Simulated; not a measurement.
**The valence band of Sb2S3 as photoemission sees it**

Wanted: projected DOS of Sb2S3, weighted into photoemission and X-ray emission spectra, at several levels of theory. Spin–orbit coupling is left out of the bands throughout.

Program: an electronic-structure code. Level of theory: DFT, PBEsol, plane-wave PAW, default files, scalar-relativistic, in the first sound run; inputs show where later runs differ. Results are calculated unless marked as measured.

**What experiment says.**

“Phase transition mechanism and bandgap engineering of Sb2S3 at gigapascal pressures” (2021, pmc:9814834) reports for Sb2S3, orthorhombic layered stibnite, by UV-visible absorption, Kubelka-Munk analysis (natural single crystal): band gap (optical gap) 1.73 eV [optical absorption-edge gap of natural crystal; gap type not shown in passage].

## 1. The structure

The structure is orthorhombic, space group Pnma (No. 62). The conventional cell has a = 11.311 Å, b = 3.839 Å, c = 11.223 Å, α = 90.00°, β = 90.00°, γ = 90.00°. Nearest to Sb lie 5 S at 2.46 to 2.85 Å. Sb has 6 S at 2.52 to 3.16 Å nearest. Nearest to S lie 3 Sb at 2.54 to 3.16 Å. Nearest to S lie 5 Sb at 2.46 to 3.11 Å. S has 3 Sb at 2.52 to 2.68 Å nearest. Farther neighbours and most contacts between anions are not listed.

## 2. The base run

The base run gives the projected DOS, from which the spectra are built. The DOS is taken on a denser mesh than the density.

File input.yaml:

```yaml
crystal:
  lattice:
    - [11.311, 0.0, 0.0]
    - [0.0, 3.8389, 0.0]
    - [0.0, 0.0, 11.223]
  atoms:
    - { symbol: Sb, position: [0.64941, 0.25, 0.96398] }
    - { symbol: Sb, position: [0.85059, 0.75, 0.46398] }
    - { symbol: Sb, position: [0.14941, 0.25, 0.53602] }
    - { symbol: Sb, position: [0.35059, 0.75, 0.03602] }
    - { symbol: Sb, position: [0.52939, 0.75, 0.67405] }
    - { symbol: Sb, position: [0.97061, 0.25, 0.17405] }
    - { symbol: Sb, position: [0.02939, 0.75, 0.82595] }
    - { symbol: Sb, position: [0.47061, 0.25, 0.32595] }
    - { symbol: S, position: [0.6249, 0.25, 0.5611] }
    - { symbol: S, position: [0.8751, 0.75, 0.0611] }
    - { symbol: S, position: [0.1249, 0.25, 0.9389] }
    - { symbol: S, position: [0.3751, 0.75, 0.4389] }
    - { symbol: S, position: [0.4502, 0.25, 0.877] }
    - { symbol: S, position: [0.0498, 0.75, 0.377] }
    - { symbol: S, position: [0.9502, 0.25, 0.623] }
    - { symbol: S, position: [0.5498, 0.75, 0.123] }
    - { symbol: S, position: [0.70786, 0.75, 0.80819] }
    - { symbol: S, position: [0.79214, 0.25, 0.30819] }
    - { symbol: S, position: [0.20786, 0.75, 0.69181] }
    - { symbol: S, position: [0.29214, 0.25, 0.19181] }
kpoints:
  mp_grid: { grid: [2, 6, 2] }
  band_path:
    path:
      - [0.0, 0.0, 0.0]
      - [0.5, 0.0, 0.0]
      - [0.5, 0.5, 0.0]
      - [0.0, 0.5, 0.0]
      - [0.0, 0.0, 0.0]
      - [0.0, 0.0, 0.5]
      - [0.5, 0.0, 0.5]
      - [0.5, 0.5, 0.5]
      - [0.0, 0.5, 0.5]
      - [0.0, 0.0, 0.5]
    npoints: 6
scf:
  occupations: { method: fermi_dirac, width: 0.02 }
  n_extra_bands: 40
hamiltonian:
  xc: pbesol
  pseudopotentials: { kind: paw }
output:
  forces: true
  stress: true
  dos:
    projected:
      site_lists:
        Sb1: [0, 1, 2, 3]
        Sb5: [4, 5, 6, 7]
        S9: [8, 9, 10, 11]
        S13: [12, 13, 14, 15]
        S17: [16, 17, 18, 19]
    de: 0.05
    e_range: [-30, 12]
    nscf_kmesh: { grid: [4, 10, 4] }
  fatbands: true
  write_density: true
  write_potential: true
  elf: true
  volumetric_format: npy
```

On the command line:

```
$ dft run input.yaml --threads 2 --pin off --max-ram 6144MiB --backend cpu --events-out ev --progress --plain --runs-dir out
```

Numbers of over 12 decimals in the logs are rounded to 6 here.

The log of the run:

```text
scf.n_extra_bands = 40 over 96 filled bands (N_el = 192.0): the run solves 136 bands
Engine: dft, aarch64-unknown-linux-gnu
Pseudopotentials: kind: paw
Pseudopotential: Sb, paw, valence charge 15, recommended cutoff 420 eV (normal), Sb.paw
Pseudopotential: S, paw, valence charge 6, recommended cutoff 420 eV (normal), S.paw
Functional definition: PBEsol
  exchange = pbesol_x
  correlation = pbesol_c
Crystal: 20 atoms, lattice volume = 487.323 Å³
Basis set: ecut = 420 eV, 9525 PW (Γ), exchange–correlation on 160×54×160 points (8 copies of the dense FFT grid, shifted against one another)
Bands: 136, of which v1, the nominal top of the filled ones, is band 96 counted from 1 (95 counted from 0)
Symmetry: 8 space group operations
Space group: Pnma (ITA 62), of the structure as read, at distance tolerance 7.9e-5 Å
k-points: 16 of 24
Non-local potential: Sb, projectors of the file, l = 0: 2, l = 1: 2, l = 2: 2, l = 3: 2
Non-local potential: S, projectors of the file, l = 0: 2, l = 1: 2, l = 2: 2
PAW form: soft (Blöchl's): semilocal exchange-correlation on the pseudo side does not see the compensation charge
PAW frozen core: Sb, regenerated for the run's functional, and the local potential with it (the file was generated under x = pbe(κ = 0.804, μ = 0.219515), c = pbe(β = 0.066725))
PAW frozen core: S, regenerated for the run's functional, and the local potential with it (the file was generated under x = pbe(κ = 0.804, μ = 0.219515), c = pbe(β = 0.066725))
PAW one-centre angular grid: Sb, 590 points (default); XC on 64 Gauss nodes
PAW one-centre angular grid: S, 110 points (default); XC on 64 Gauss nodes
Initial density: superposition of atomic densities (neutral atoms: chi_scale 0, normalization atom), corrected by the library's trained network
Initial wavefunctions: pseudopotential atomic-orbital guess
Functional: x = pbesol(κ = 0.804, μ = 0.123457), c = pbesol(β = 0.046)
SCF iter   1: F=—  HF=-61889.272483 eV  |F-HF|=—  |Δ(HF+E_count)|=         —  Δρ=5.03e-3  dr2=2.15e-1  ethr=1.77e-3  ⟨swp⟩=6.0  Hψ=9150  notcnv=0  defer=248
preconditioner: auto → Resta (q_TF=auto, 2.336 Å⁻¹)  ε∞=4.0  [insulator: Δε(μ)=1.201 eV  Ē_g=10.363 eV  σ=0.020 eV  W_gap=1.00  n_scr=110 (ndim 8)  ℏωp=17.8 eV  f_vac=0.022  D(μ)=0.00/eV (n_scr^D=0)  ε∞_Penn≈4.0]
SCF iter   2: F=—  HF=-61889.212249 eV  |F-HF|=—  |Δ(HF+E_count)|=   6.02e-2  Δρ=1.66e-3  dr2=1.42e-2  ethr=1.12e-4  ⟨swp⟩=2.8  Hψ=3288  notcnv=0  defer=551
SCF iter   3: F=—  HF=-61889.209578 eV  |F-HF|=—  |Δ(HF+E_count)|=   2.67e-3  Δρ=5.33e-4  dr2=1.26e-3  ethr=7.39e-6  ⟨swp⟩=3.0  Hψ=3196  notcnv=0  defer=551
SCF iter   4: F=—  HF=-61889.209749 eV  |F-HF|=—  |Δ(HF+E_count)|=   1.71e-4  Δρ=1.67e-4  dr2=1.65e-4  ethr=6.59e-7  ⟨swp⟩=2.0  Hψ=2034  notcnv=0  defer=551
SCF iter   5: F=—  HF=-61889.209792 eV  |F-HF|=—  |Δ(HF+E_count)|=   4.30e-5  Δρ=5.44e-5  dr2=3.58e-5  ethr=8.61e-8  ⟨swp⟩=2.0  Hψ=2280  notcnv=0  defer=551
SCF iter   6: F=—  HF=-61889.209423 eV  |F-HF|=—  |Δ(HF+E_count)|=   3.69e-4  Δρ=1.87e-5  dr2=1.82e-6  ethr=1.86e-8  ⟨swp⟩=2.0  Hψ=2256  notcnv=0  defer=551
SCF iter   7: F=—  HF=-61889.209425 eV  |F-HF|=—  |Δ(HF+E_count)|=   2.11e-6  Δρ=4.50e-6  dr2=1.75e-7  ethr=9.46e-10  ⟨swp⟩=2.0  Hψ=2521  notcnv=0  defer=551
SCF iter   8: F=-61889.209425 eV  HF=-61889.209425 eV  |F-HF|=1.20e-8  |Δ(HF+E_count)|=   1.49e-7  Δρ=1.80e-6  dr2=3.18e-8  ethr=5.21e-11  ⟨swp⟩=19.1  Hψ=18284  notcnv=0
SCF 1 converged in 8 iterations: F = -61889.209425 eV  dr2 = 3.18e-8
  greatest PAW one-centre occupation: 0.997 electrons in one spin orbital (limit 2), on the Sb atom at site 2 (counted from 0), in its partial waves of l = 2
NSCF: frozen V_eff on 55 k-points
NSCF: frozen V_eff on 54 k-points
SCF converged after 8 iterations
Free energy (F): -61889.209425 eV
Harris-Foulkes:  -61889.209425 eV  (|F-HF|=1.20e-8)
Internal energy: -61889.209425 eV  (E = F + TS)
E sigma→0 (E₀):  -61889.209425 eV
Fermi energy:    7.726319 eV
--- Per-component energies (eV) ---
  E_band       = -1557.470488
  E_kinetic    = 2925.811503
  E_local      = -15935.749692  (includes V_loc(G=0)·N_el)
  E_nonlocal   = 3254.723568
  E_hartree    = 7003.928967
  E_xc         = -2250.274117
  E_vxc        = -1816.484672  (∫ρ·V_xc dr)
  E_paw        = -42997.111810  (= ΣΔE_a)
  E_vpaw       = -3993.631820  (= ΣTr[D̂ρ^β])
  E_aug_tail   = 0.000006  (compensation charges beyond the density's cutoff)
  E_ewald      = -13893.936097
  E_core_change = 3.398248  (= ΣΔE_core)
  E_smearing   = -0.000000  (= −TS)
  E_closure    = -0.000000  (closes the sum)
  Σ components = -61889.209425   (vs F -61889.209425, Δ=0.00e0)
--- Forces (eV/Å), atoms counted from 1 ---
  atom   1  Sb     0.08330127     0.00000000     0.12722879
  atom   2  Sb    -0.08330127     0.00000000     0.12722879
  atom   3  Sb     0.08330127    -0.00000000    -0.12722879
  atom   4  Sb    -0.08330127    -0.00000000    -0.12722879
  atom   5  Sb    -0.20853527     0.00000000     0.08668239
  atom   6  Sb     0.20853527     0.00000000     0.08668239
  atom   7  Sb    -0.20853527    -0.00000000    -0.08668239
  atom   8  Sb     0.20853527    -0.00000000    -0.08668239
  atom   9  S      0.10019112    -0.00000000    -0.13578502
  atom  10  S     -0.10019112    -0.00000000    -0.13578502
  atom  11  S      0.10019112     0.00000000     0.13578502
  atom  12  S     -0.10019112     0.00000000     0.13578502
  atom  13  S     -0.15428235    -0.00000000    -0.08184435
  atom  14  S      0.15428235    -0.00000000    -0.08184435
  atom  15  S     -0.15428235     0.00000000     0.08184435
  atom  16  S      0.15428235     0.00000000     0.08184435
  atom  17  S      0.07566766     0.00000000     0.10576357
  atom  18  S     -0.07566766     0.00000000     0.10576357
  atom  19  S      0.07566766    -0.00000000    -0.10576357
  atom  20  S     -0.07566766    -0.00000000    -0.10576357
  max |Σ_I F_I| component: 2.78e-17 eV/Å
--- Stress (GPa, compression-positive) ---
        0.344975       0.000000       0.000000
        0.000000      -0.671392      -0.000000
        0.000000      -0.000000      -0.903793
  P = ⅓ Tr σ = -0.4101 GPa (-4.101 kbar)
--- Band table (eV; the first three rows and the last of 16) ---
  k-point 0: bands = [... 92 lower, 6.8988, 6.9086, 6.9115, 7.1128, 8.4510, 8.5969, 8.6325, 8.8443, ... 36 higher]
  k-point 1: bands = [... 92 lower, 6.9146, 6.9146, 7.0332, 7.0332, 8.3491, 8.3491, 9.1664, 9.1664, ... 36 higher]
  k-point 2: bands = [... 92 lower, 6.7338, 6.8288, 6.8311, 6.9534, 8.8233, 8.8542, 9.1781, 9.4011, ... 36 higher]
  k-point 15: bands = [... 92 lower, 6.3172, 6.3172, 6.3172, 6.3172, 9.1318, 9.1318, 9.1318, 9.1318, ... 36 higher]
```

Wall time 4.8 min (2 threads of Arm Neoverse V2, shared host); peak memory 2.4 GiB.

Numbers from this step:

```
free energy                                    : -61889.2094 eV
Fermi energy                                   : 7.726 eV
symmetry operations                            : 8
pressure                                       : -0.4101 GPa
gap on the k-mesh                              : 1.236 eV
zero of energy                                 : valence-band maximum
share of occupied states in no projected shell : 0.0055 of the occupied states in the window
gap on the path                                : 1.234 eV
least direct gap on the path                   : 1.312 eV
valence top on path                            : 0 eV
```

The electronic bands at the labelled points (eV, zero at the valence-band maximum; v1 is the highest filled band, c1 the lowest empty one):

```tsv
point	v4	v3	v2	v1	c1	c2	c3	c4
Γ	-0.21	-0.20	-0.20	0.00	1.34	1.48	1.52	1.73
halfway	-0.22	-0.14	-0.10	-0.07	1.46	1.55	1.55	1.64
X	-0.21	-0.21	-0.03	-0.03	1.47	1.47	1.72	1.72
halfway	-0.58	-0.58	-0.38	-0.38	1.61	1.61	2.53	2.53
S	-0.46	-0.46	-0.46	-0.46	2.18	2.18	2.18	2.18
halfway	-0.60	-0.60	-0.32	-0.32	2.14	2.14	2.20	2.20
Y	-0.67	-0.67	-0.23	-0.23	2.12	2.12	2.19	2.19
halfway	-0.60	-0.44	-0.41	-0.29	1.51	2.04	2.28	2.50
Γ	-0.21	-0.20	-0.20	0.00	1.34	1.48	1.52	1.73
halfway	-0.25	-0.16	-0.11	-0.07	1.26	1.31	1.74	2.00
Z	-0.20	-0.20	-0.08	-0.08	1.24	1.24	2.05	2.05
halfway	-0.27	-0.27	-0.14	-0.14	1.26	1.26	2.05	2.05
U	-0.35	-0.35	-0.24	-0.24	1.27	1.27	2.05	2.05
halfway	-0.40	-0.40	-0.38	-0.38	2.06	2.06	2.15	2.15
R	-0.80	-0.80	-0.80	-0.80	2.02	2.02	2.02	2.02
halfway	-0.84	-0.84	-0.59	-0.59	1.87	1.87	2.11	2.11
T	-0.73	-0.73	-0.50	-0.50	1.79	1.79	2.11	2.11
halfway	-0.41	-0.41	-0.33	-0.33	1.94	1.94	1.99	1.99
Z	-0.20	-0.20	-0.08	-0.08	1.24	1.24	2.05	2.05
```

Of the projections kept (Sb s, Sb p, S s, S p, not projected), the largest for each band there; the rest of the weight can lie on other orbitals:

```tsv
point	v4	v3	v2	v1	c1	c2	c3	c4
Γ	S p 0.70	S p 0.75	S p 0.68	S p 0.71	Sb p 0.66	Sb p 0.59	Sb p 0.57	Sb p 0.59
X	S p 0.71	S p 0.71	S p 0.73	S p 0.73	Sb p 0.62	Sb p 0.62	Sb p 0.55	Sb p 0.55
S	S p 0.76	S p 0.76	S p 0.76	S p 0.76	Sb p 0.53	Sb p 0.53	Sb p 0.53	Sb p 0.53
Y	S p 0.82	S p 0.82	S p 0.71	S p 0.71	Sb p 0.58	Sb p 0.58	Sb p 0.61	Sb p 0.61
Γ	S p 0.70	S p 0.75	S p 0.68	S p 0.71	Sb p 0.66	Sb p 0.59	Sb p 0.57	Sb p 0.59
Z	S p 0.75	S p 0.75	S p 0.77	S p 0.77	Sb p 0.59	Sb p 0.59	Sb p 0.58	Sb p 0.58
```

The DOS has structure finer than the step of the table below, so its rows give means over 2 eV, whole bins alone (the curve runs from -29.4 to 7.64 eV). Peaks (eV: height): total -28.9: 550; S 3p -2.7: 13.1, -1.3: 17.2, -1.0: 14.2, -0.5: 17.1; Sb 5p 2.6: 13.2, 3.1: 9.90, 3.4: 11.5, 4.1: 9.92; S 3s -12.3: 14.4, -11.9: 33.8; Sb 5s -14.1: 1.70, -9.1: 8.51, -8.6: 6.45, -0.5: 2.99.

Table of DOS by E, zero at the valence-band maximum; means over each step; values in states/eV/cell:

```tsv
E (eV)	total	S 3p	Sb 5p	S 3s	Sb 5s	Sb 4d
-28	36.1	0.0310	0.00169	0.0116	7.6e-5	36.1
-26	0	0	0	0	0	0
-24	0	0	0	0	0	0
-22	0	0	0	0	0	0
-20	0	0	0	0	0	0
-18	0	0	0	0	0	0
-16	0	0	0	0	0	0
-14	3.18	0.146	0.394	1.89	0.748	9.0e-4
-12	8.82	0.180	1.10	6.90	0.605	0.0130
-10	1.03	0.247	0.0162	0.0845	0.676	0
-8	6.19	1.31	0.181	1.12	3.56	0.00180
-6	2.35	1.03	0.627	0.282	0.386	9.1e-4
-4	12.2	7.56	3.98	0.332	0.214	0.00974
-2	15.0	11.2	2.67	0.324	0.483	0.0138
0	7.26	5.60	0.611	0.0567	0.845	0.00442
2	9.36	2.62	5.34	0.546	0.196	0.00268
4	13.4	4.30	6.81	0.313	0.168	0.00256
6	7.73	0.940	1.16	0.0557	0.0335	0
```

Simulated valence spectra by photon energy, shown to 13 eV, since a deeper line would dwarf them at some energies; the 100 % can be that line's tail at the edge; this run's widths, added to any smearing of the DOS itself: Gaussian 0.2 eV, Lorentzian 0.1 eV. Intensity against binding energy, zero at the valence-band maximum; values in % of the maximum within 13 eV:

```tsv
binding energy (eV)	21.2 eV	100 eV	1486.7 eV	8047.8 eV	9251.7 eV
-1	0.995	0.890	0.360	0.309	0.318
0	17.9	16.3	6.10	6.23	6.53
1	86.1	76.4	24.6	18.1	18.4
2	75.7	60.8	23.0	17.4	17.4
3	75.8	55.6	24.5	20.8	20.8
4	62.1	43.8	20.3	17.4	17.4
5	35.7	23.8	11.9	10.6	10.6
6	1.53	1.49	1.03	1.28	1.33
7	3.33	7.52	7.80	13.0	13.9
8	8.05	17.4	18.5	33.2	35.5
9	17.0	31.2	33.6	65.7	70.9
10	0.335	0.849	0.861	1.22	1.28
11	-	1.44	1.46	1.56	1.58
12	-	81.0	81.4	82.3	82.4
```

Maxima picked by a test of local sharpness, so broad peaks and shoulders can be missing; peaks within 0.45 eV of a curve's cut are left out. Valence peaks, by row, the first 40 of 67 rows:

```tsv
photon energy (eV)	binding energy (eV)	height (% of the maximum within 13 eV)	main shell	its share (%)
21.2	8.937	18.24	S 3p	88.95
21.2	7.837	8.387	S 3p	83.2
21.2	6.787	4.235	S 3p	80.46
21.2	5.187	42	S 3p	62.64
21.2	4.387	84.66	S 3p	66.69
21.2	3.787	71.52	S 3p	68.27
21.2	3.287	87.65	S 3p	69.17
21.2	2.687	89.76	S 3p	73.09
21.2	2.087	78.48	S 3p	78.56
21.2	1.337	100	S 3p	91.81
21.2	0.4869	91.83	S 3p	90.52
100	28.89	3019	Sb 4d	99.95
100	13.99	15.29	S 3s	78.87
100	13.54	23.21	S 3s	80.1
100	11.89	100	S 3s	95.5
100	8.937	33.77	S 3p	44.59
100	8.537	27.95	S 3p	40.33
100	7.887	17.95	S 3p	36.22
100	5.187	27.89	S 3p	87.54
100	4.387	58.84	S 3p	89.06
100	3.287	62.52	S 3p	90.01
100	2.687	67.5	S 3p	90.21
100	2.087	62.27	S 3p	91.9
100	1.337	88.61	S 3p	96.17
100	0.4869	82.79	S 3p	93.2
1487	28.89	4957	Sb 4d	99.99
1487	13.99	16.92	S 3s	67.82
1487	13.54	25.23	S 3s	70.1
1487	11.89	100	S 3s	90.86
1487	8.937	36.23	Sb 5s	70.22
1487	8.537	29.99	Sb 5s	64.38
1487	7.887	18.97	Sb 5s	57.36
1487	5.187	14.17	Sb 5p	49.94
1487	4.387	27.89	Sb 5p	45.55
1487	3.287	28.33	S 3p	44.65
1487	2.687	29.04	S 3p	47.14
1487	2.137	24.46	S 3p	52.02
1487	1.337	26.63	S 3p	71.94
1487	0.4869	30.29	S 3p	57.25
8048	28.89	1510	Sb 4d	99.97
```

The intensity has structure finer than the step of the table below, so its rows give means over 2 eV, whole bins alone (the curve runs from -29.4 to 1.44 eV). Peaks (eV: height): S K-beta -1.3: 100.0; S K-beta, E along x -1.3: 112; S K-beta, E along y -1.0: 91.8; S K-beta, E along z -1.5: 99.5; S L2,3 -12.0: 100.0.

Shapes are the site's partial DOS without matrix elements, which overweights lines from ligand s bands. The intensity by emission energy less the core level's binding energy, zero at the valence-band maximum; means over each step; values in % of the unpolarised maximum:

```tsv
emission energy less the core level's binding energy (eV)	S K-beta	S K-beta, E along x	S K-beta, E along y	S K-beta, E along z	S L2,3
-28	0.234	0.248	0.229	0.226	0.0700
-26	0.0944	0.0957	0.0933	0.0942	0.00714
-24	0.107	0.109	0.106	0.107	0.00954
-22	0.131	0.133	0.130	0.132	0.0138
-20	0.168	0.170	0.165	0.168	0.0222
-18	0.226	0.231	0.222	0.227	0.0423
-16	0.357	0.378	0.336	0.357	0.127
-14	1.58	1.93	1.26	1.57	14.5
-12	2.08	2.24	1.79	2.21	49.5
-10	4.06	3.74	4.62	3.83	1.26
-8	10.8	10.6	11.5	10.3	7.96
-6	13.6	11.6	14.7	14.4	2.03
-4	60.4	58.1	64.0	59.2	2.49
-2	87.1	94.6	79.2	87.6	2.35
0	47.7	46.8	47.3	49.2	0.443
```

ELF in the ac plane at fractional y = 0.250, with atoms of Sb and S within 0.2 Å of it. It is the smooth field of the valence electrons, not physical close to the nuclei.

Ten even steps from '0' (0.00) to '9' (0.91), each cell a mean:
```
58964898300257776431001464000001
58721799401588778732002453000001
36877998302795028853233321000001
13578874102797458742222100000000
01233210001589998520000000000000
10000000000146664200000000001332
63100000000001110001100000036888
86311110000000001134553100269988
88532222100000002578898610279512
88422234310000014785489830279734
86310014530000026883169830148888
43310015630000014899899620013555
11333346620000112479985200001111
00134565200012233333321134431000
00011221000122223442003678875200
00000000011222000464127974687310
21100025665432001464149960288522
45410279999863223563038997797433
25640499835885334420015888874311
03651389613774111000000233332100
14540168878863000000000000012210
34321013677631000011234210012233
23466421122110000123456641001122
36999974100012222233113663000001
```
Columns run along a (11.3 Å), rows up along c (11.2 Å). Atoms in or near the plane, at fractional coordinates: Sb at (0.65, 0.96), Sb at (0.15, 0.54), Sb at (0.97, 0.17), Sb at (0.47, 0.33), S at (0.62, 0.56), S at (0.12, 0.94), S at (0.45, 0.88), S at (0.95, 0.62), S at (0.79, 0.31), S at (0.29, 0.19).

[end of part 1 of 3]

[Logs are printed without paths, hosts, clocks, repeated set-up lines and the standing remarks that a program may print on its own settings, such as how far it seeks lower states.]

[Hosts, paths, dates, database ids (printed as entryN), source tags and the programs' standing remarks are cut or masked in the printed files.]

[Maps of the electrostatic potential energy from the program leave out the sawtooth potential of an applied field or a dipole correction, so their vacuum need not be flat; work functions include it.]

[Peak lists hold at most the 14 tallest peaks of each spectrum; further lines can be left out.]
